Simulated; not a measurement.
# Magnetic state of CrSe2 from several starts, part 2 of 2

Does CrSe2 prefer parallel or opposed moments?

Plane-wave spin-polarised DFT; first run at PBEsol with U = 3.5 eV on Cr d; each input names its own settings.

So far, largest site moment (μB): step 2 (start 1: ferro +) 2.96; step 3 (order 2, typed as antiferro q=(0,1/2,0) +−) 2.90; step 4 (order 3, typed as antiferro q=(0,1/2,1/2) +−) 2.90; step 5 (order 4, typed as antiferro q=(0,0,1/2) +−) 3.00; step 6 (order 5, typed as ferro +) 2.96.

## (7) Start 6: antiferro q=(0,1/2,0) +−

Level of this step: PBEsol with U = 3.5 eV on Cr d; plane-wave spin-polarised DFT, collinear, default PAW files, self-consistent single point.

An open shell under U can end in several orbital states, so this order is run again from the occupation matrices of the lowest run so far.

input.yaml

```yaml
crystal:
  lattice:
    - [3.5280658036, 0.0, 0.0]
    - [-3.5280658036, 6.1107892242, 0.0]
    - [0.0, 0.0, 5.7730268628]
  atoms:
    - { symbol: Cr, position: [0.0, 0.0, 0.0], spin: 3.0 }
    - { symbol: Cr, position: [0.0, 0.5, 0.0], spin: -3.0 }
    - { symbol: Se, position: [0.66666667, 0.166666665, 0.75285101] }
    - { symbol: Se, position: [0.66666667, 0.666666665, 0.75285101] }
    - { symbol: Se, position: [0.33333333, 0.333333335, 0.24714899] }
    - { symbol: Se, position: [0.33333333, 0.833333335, 0.24714899] }
magnetization:
  spin_polarized: true
kpoints:
  mp_grid: { grid: [8, 4, 4] }
hamiltonian:
  xc: pbesol
  hubbard:
    occupation_matrices:
      a0_more:
        matrix:
          - [0.9672, 0.0, 0.0, 0.0, 0.0]
          - [0.0, 0.7195, 0.0, 0.0, -0.1623]
          - [0.0, 0.0, 0.7195, -0.1623, 0.0]
          - [0.0, 0.0, -0.1623, 0.8543, 0.0]
          - [0.0, -0.1623, 0.0, 0.0, 0.8543]
      a0_less:
        matrix:
          - [0.0647, 0.0, 0.0, 0.0, 0.0]
          - [0.0, 0.2049, 0.0, 0.0, 0.0946]
          - [0.0, 0.0, 0.2049, 0.0946, 0.0]
          - [0.0, 0.0, 0.0946, 0.1351, 0.0]
          - [0.0, 0.0946, 0.0, 0.0, 0.1351]
    sites:
      - { site: 0, l: d, u_eff: 3.5, starting_ns: [{ spin: up, occupation_matrix: a0_more }, { spin: down, occupation_matrix: a0_less }] }
      - { site: 1, l: d, u_eff: 3.5, starting_ns: [{ spin: up, occupation_matrix: a0_less }, { spin: down, occupation_matrix: a0_more }] }
scf:
  occupations: { method: fermi_dirac, width: 0.02 }
  lower_state_search: "off"
checkpoint:
  write: ground.run
  compress: false
  write_wavefunctions: false
  write_every: 100000
```

Command:

```sh
$ dft run input.yaml --threads 2 --pin off --max-ram 5120MiB --backend cpu --events-out ev --progress --plain --runs-dir out
```

Numbers of over 12 decimals in the logs are rounded to 6 here.

Log:

```text
[...]
Crystal: 6 atoms, lattice volume = 124.462 Å³
Basis set: ecut = 420 eV, 2457 PW (Γ)
Bands: 59, of which v1, the nominal top of the filled ones, is band 46 counted from 1 (45 counted from 0)
Symmetry: 4 space group operations
[...]
k-points: 46 of 128
[...]
Starting moments: Σ|m| = 6 μB on 2 of 6 sites
[...]
Free energy (F): -28392.741731 eV
[...]
Internal energy: -28392.735521 eV  (E = F + TS)
E sigma→0 (E₀):  -28392.738626 eV
Entropy (-TS):   -0.006210 eV (-1.035 meV/atom)
Fermi energy:    9.317302 eV
[...]
--- Specified on-site occupations, and those of the state reported ---
  electrons in the specified blocks: 9.7190 specified, 9.7153 found
[...]
Occupation matrices written to <dir>
[key lines of the parts left out:]
SCF converged after 14 iterations
Magnetization: 0.0000 μB (46.0000 up, 46.0000 down)
```

Elapsed: 12 s, on 2 threads of Arm Neoverse V2, shared host; peak memory 0.79 GiB.

The run ends antiferromagnetic, with moments up to 2.90 μB, 31.0 meV an atom above the first run in free energy.

It ends on the same state as the earlier run of this order.

## (8) Run 7 (antiferro q=(0,1/2,1/2) +−)

An open shell under U can end in several orbital states, so this order is run again from the occupation matrices of the lowest run so far.

input.yaml, the sections that differ from step 7:

```yaml
crystal:
  lattice:
    - [3.5280658036, 0.0, 0.0]
    - [-3.5280658036, 6.1107892242, 0.0]
    - [-1.7640329018, 3.0553946121, 5.7730268628]
  atoms:
    - { symbol: Cr, position: [0.0, 0.0, 0.0], spin: 3.0 }
    - { symbol: Cr, position: [0.0, 0.5, 0.0], spin: -3.0 }
    - { symbol: Se, position: [0.66666667, 0.79024116, 0.75285101] }
    - { symbol: Se, position: [0.66666667, 0.29024116, 0.75285101] }
    - { symbol: Se, position: [0.33333333, 0.20975884, 0.24714899] }
    - { symbol: Se, position: [0.33333333, 0.70975884, 0.24714899] }
kpoints:
  mp_grid: { grid: [8, 4, 8] }
# magnetization, hamiltonian, scf, checkpoint: as in step 7
```

Log:

```text
[...]
Crystal: 6 atoms, lattice volume = 124.462 Å³
Basis set: ecut = 420 eV, 2429 PW (Γ)
Bands: 59, of which v1, the nominal top of the filled ones, is band 46 counted from 1 (45 counted from 0)
Symmetry: 4 space group operations
[...]
k-points: 78 of 256
[...]
Starting moments: Σ|m| = 6 μB on 2 of 6 sites
[...]
Free energy (F): -28392.735761 eV
[...]
Internal energy: -28392.731531 eV  (E = F + TS)
E sigma→0 (E₀):  -28392.733646 eV
Entropy (-TS):   -0.004230 eV (-0.705 meV/atom)
Fermi energy:    9.240252 eV
[...]
--- Specified on-site occupations, and those of the state reported ---
  electrons in the specified blocks: 9.7190 specified, 9.7171 found
[...]
Occupation matrices written to <dir>
[key lines of the parts left out:]
SCF converged after 14 iterations
Magnetization: 0.0000 μB (46.0000 up, 46.0000 down)
```

It took 18 s on 2 threads; peak memory 1.1 GiB; 35 s of CPU time.

The run ends antiferromagnetic, with moments up to 2.90 μB, 32.0 meV an atom above the first run in free energy.

It ends on the same state as the earlier run of this order.

## (9) Energies of the orders

Lowest of the starts tried; no proof of the ground state. Ranking, by row:

```
               typed order        final state  order kept  energy over the lowest (meV an atom)  energy (meV a magnetic atom)  largest moment (μB)  net moment (μB a cell)  atoms
  antiferro q=(0,0,1/2) +-  antiferromagnetic         yes                                     0                             0                3.001                       0      6
                   ferro +      ferromagnetic         yes                                 0.018                         0.054                2.964                   2.587      3
  antiferro q=(0,1/2,0) +-  antiferromagnetic         yes                                 31.01                         93.04                2.901                       0      6
antiferro q=(0,1/2,1/2) +-  antiferromagnetic         yes                                 32.01                         96.02                2.896                       0      6
```

## (10) Do the couplings give these energies?

Couplings from a run on the lowest state (constrained moments), the nearest shells, then any above a tenth of the largest J:

```
 pair  distance (Å)  mean J (meV)  range within the shell (meV)
Cr–Cr          3.53          9.09                             0
Cr–Cr          5.77          2.58                             0
Cr–Cr          6.11          2.98                             0
Cr–Cr          6.77         0.495                             0
Cr–Cr          7.06         0.987                             0
Cr–Cr          8.41        -0.619                          0.56
Cr–Cr          9.12       -0.0293                             0
Cr–Cr          9.33       -0.0553                             0
```

With E = −Σ J e·e over ordered pairs, summed pair by pair out to 10.98 Å, the orders cost (meV a magnetic atom):

```
               typed order  self-consistent  from the couplings
  antiferro q=(0,0,1/2) +-              0.0                 0.0
                   ferro +              0.1                -9.7
  antiferro q=(0,1/2,0) +-             93.0                87.8
antiferro q=(0,1/2,1/2) +-             96.0                97.4
```

## (11) Results

```yaml
lowest_state_found: antiferromagnetic (typed antiferro q=(0,0,1/2) +−)
largest_site_moment_in_that_state: 3.00 μB
net_moment_a_cell_in_that_state: 0 μB
next_state: ferromagnetic, 0.0538 meV a magnetic atom higher
```

**Reading.** Of the runs that finished, the antiferromagnetic state from the start «antiferro q=(0,0,1/2) +−» lies lowest, with moments up to 3.00 μB, 0.054 meV a magnetic atom below the next, a ferromagnetic state. The two lowest states lie so close that the mesh, the functional or spin–orbit coupling could swap them. The moments on Cr change by no more than 4 % between the orders, so they keep their size. A coupling run on the lowest state with moments reads a negative rotation (-43 meV a cell at q = (0.00, 0.00, 0.00) of its cell, a point of a coarse mesh), so another order, collinear or not, may lie lower; for orders in the ranking the self-consistent energies outweigh this reading. The couplings rank the orders otherwise than the self-consistent runs; why was not tested. The smearing matters: by the energies extrapolated to zero width, «ferro +» would come first. These are free energies at a smearing of 0.02 eV; extrapolated to zero width the step to the next state is -0.0692 meV a magnetic atom.

Caveats: The k meshes of the cells are not all equivalent, which blurs small differences. Only free energies at a smearing of 0.02 eV are compared; with states at the Fermi level the differences shift at zero width. Only 4 distinct end states were reached, which is no proof of the ground state: further patterns and wavevectors are not in the ranking. The cell is a computed entry of a database, at its computed volume; whether it is the phase that this substance takes at low temperature was not checked, so the results belong to this structure alone. The program's own search for lower states was off in the run that this rests on. This state has no gap, for one spin at least. Whether the real crystal is a metal was not checked: correlation or a distortion that this level or cell lacks can open a gap in such compounds, and a U can create order in a metal.

[Logs and program files are shortened in this print: banners, set-up blocks, solver, clock and traceback lines can be left out without a mark of their own.]

[Logs are printed without paths, hosts, clocks, repeated set-up lines and the standing remarks that a program may print on its own settings, such as how far it seeks lower states.]

[Hosts, paths, dates, database ids (printed as entryN), source tags and the programs' standing remarks are cut or masked in the printed files.]

[Where a cell is said to come from a database of computed structures, the database is the Materials Project.]
